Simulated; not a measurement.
All by the program, LDA, independent particles, without spin-orbit coupling, without spin polarisation; meshes and broadenings differ.

Order these by Drude plasma energy along the first axis, lowest first.
A. TiCo (Pm-3m), 13.3 Å³ an atom
B. Sc (P6_3/mmc), 25.0 Å³ an atom
C. ZrB2 (P6/mmm), 10.2 Å³ an atom
D. Zr (P6_3/mmc), 23.3 Å³ an atom

B (2.99 eV), D (3.96 eV), C (4.44 eV), A (5.74 eV).

For reference: Zr, a metal, with a Drude term, main peak of the conductivity above 1 eV at 1.90 eV; ZrB2, a metal, with a Drude term, main peak of the conductivity above 1 eV at 9.92 eV; Sc, a metal, with a Drude term, main peak of the conductivity above 1 eV at 5.87 eV; TiCo, a metal, with a Drude term, main peak of the conductivity above 1 eV at 2.51 eV.

Measured cost of this study's runs, whether or not they are used above (cutoff 420 eV), on shared hosts:

| run | level | formula | atoms | k-mesh | dense mesh | hardware | wall time |
| --- | --- | --- | --- | --- | --- | --- | --- |
| SCF and bands | PBE | Zr | 2 | 8×8×5 | – | 4 threads of Arm Neoverse V1 | 0.99 s |
| SCF and optical response | LDA | Zr | 2 | 10×10×6 | 12×12×7 | 4 threads of Arm Neoverse V1 | 26 s |
| SCF and bands | PBE | ZrB2 | 3 | 8×8×6 | – | 4 threads of Intel Xeon Platinum 8488C (Sapphire Rapids) | 0.54 s |
| SCF and optical response | LDA | ZrB2 | 3 | 11×11×8 | 12×12×10 | 4 threads of Intel Xeon Platinum 8488C (Sapphire Rapids) | 61 s |
| SCF and bands | PBE | Sc | 2 | 8×8×4 | – | 4 threads of Intel Xeon Platinum 8259CL at 2.50GHz (Skylake/Cascade Lake) | 1.3 s |
| SCF and optical response | LDA | Sc | 2 | 10×10×6 | 12×12×7 | 4 threads of Intel Xeon Platinum 8259CL at 2.50GHz (Skylake/Cascade Lake) | 37 s |
| SCF and bands | PBE | TiCo | 2 | 8×8×8 | – | 4 threads of Arm Neoverse V2 | 0.63 s |
| SCF and optical response | LDA | TiCo | 2 | 10×10×10 | 12×12×12 | 4 threads of Arm Neoverse V2 | 10 s |
